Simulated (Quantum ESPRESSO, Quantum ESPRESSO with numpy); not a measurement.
## PbS (Galena): electron mobility, acoustic against temperature, fitted and tested on a withheld row

The database entry behind the starting cell differs from later determinations by our own check (about 0.1 % short), so it need not match the best structure at ambient conditions.

System: PbS (Galena), 1 Pb and 1 S in the cell, space group Fm-3m. Cell as run: a = 4.194, b = 4.194, c = 4.194 Å, angles 60.0, 60.0, 60.0°, 2 atoms. From the study “What limits the mobility in PbS (Galena)”.

Method: DFT PBE, scalar-relativistic, plane waves, PseudoDojo norm-conserving pseudopotentials, table sr-pbe-0.4.1-standard (Quantum ESPRESSO 7.5). Settings shared by all rows: cutoff 62 Ry, fixed occupations. The continuum model cannot tell whether a carrier traps itself on a few atoms, as holes do in many halides and oxides. Two models stand side by side: the polaron model dresses the carrier and counts polar modes alone, while the relaxation-time model keeps the bare mass and adds acoustic and impurity scattering, so their mobilities need not agree. Hellwarth's formula also reads low where kT is well under the phonon energy, by about 3kT/2ħω. These are closed-form models on parabolic, isotropic bands, good for trends.

Models at n = N_ionised = 1e16 cm^-3; no intervalley or optical deformation scattering.

The table, with one value held back:

```
temperature (K)  electron mobility, acoustic (cm²/Vs)
            100                                148000
            150                                 80700
            200                                 52400
            300                                 28500
            400                                 18500
            500                                     ?
            700                                  8010
```

Q: Choose a law, fit it, and give the withheld electron mobility, acoustic (temperature = 500 K).

**Law.** Phonon-limited mobilities often follow a power of the temperature over a limited range, a straight line of ln μ against ln T. Only rows from 200 K up are used. In symbols, ln μ = c0 + c1 ln T, with electron mobility, acoustic in cm²/Vs.

**Fit.** Least squares on 4 rows: the means are 5.88617 for ln T and 9.98457 for ln μ; the sums about the means are Sxx = 0.832076 and Sxy = -1.24753. So c1 = Sxy/Sxx = -1.4993 and c0 = 9.98457 − c1 × 5.88617 = 18.81.

```
temperature (K)    ln T     ln μ  computed      fit  computed − fit
            200  5.2983  10.8667     52400  52378.9            21.1
            300  5.7038  10.2577     28500  28518.1           -18.1
            400  5.9915   9.8255     18500  18526.3           -26.3
            700  6.5511   8.9884      8010   8005.9             4.1
```

The exponent is c1 = -1.5, so μ goes as T^-1.5 over this range. This recovers the T^(−3/2) law that the deformation-potential formula has built in.

**Prediction.** At temperature = 500 K, ln T = 6.2146, the fit gives ln μ = 9.4925, so the law predicts 13259.2 cm²/Vs. The computed value is 13300 cm²/Vs, 40.8 above the prediction (0.3 % of it). The row lies between fitted rows, so this is an interpolation.

Wall times in the study that this comes from, which may hold more runs than are used here (PBE, PbS, 2 atoms, cutoff 62 Ry), on shared hosts:

| program | run | k-mesh | dense mesh | hardware | runs | wall time |
| --- | --- | --- | --- | --- | --- | --- |
| Quantum ESPRESSO's pw.x | SCF | 6×6×6 | – | 4 MPI ranks of Arm Neoverse V2 | 1 | 3.2 s |
| Quantum ESPRESSO's pw.x | SCF | 10×10×10 | – | 4 MPI ranks of Arm Neoverse V2 | 1 | 8.3 s |
| Quantum ESPRESSO's pw.x | states at fixed density | 20×20×20 | 20×20×20 | 4 MPI ranks of Arm Neoverse V2 | 1 | 27 s |
| Quantum ESPRESSO's pw.x | bands at fixed density | – | – | 4 MPI ranks of Arm Neoverse V2 | 7 | 1.4 to 14 s each |
| Quantum ESPRESSO's pw.x | SCF | 8×8×8 | – | 4 MPI ranks of Arm Neoverse V2 | 6 | 5.6 to 14 s each |
| Quantum ESPRESSO's ph.x | phonons by linear response | 10×10×10 | – | 4 MPI ranks of Arm Neoverse V2 | 1 | 2.4 min |
| Quantum ESPRESSO's dynmat.x | zone-centre modes, IR and Raman | 10×10×10 | – | 1 thread of Arm Neoverse V2 | 2 | 0.45 s each |

Each time is that of one step. Some steps read the files of earlier runs, which need not all be listed here.

[Launcher and loader lines and one remark on files are left out of these logs.]

[Logs are printed without paths, hosts, clocks, repeated set-up lines and the standing remarks that a program may print on its own settings, such as how far it seeks lower states.]

[Hosts, paths, dates, database ids (printed as entryN), source tags and the programs' standing remarks are cut or masked in the printed files.]
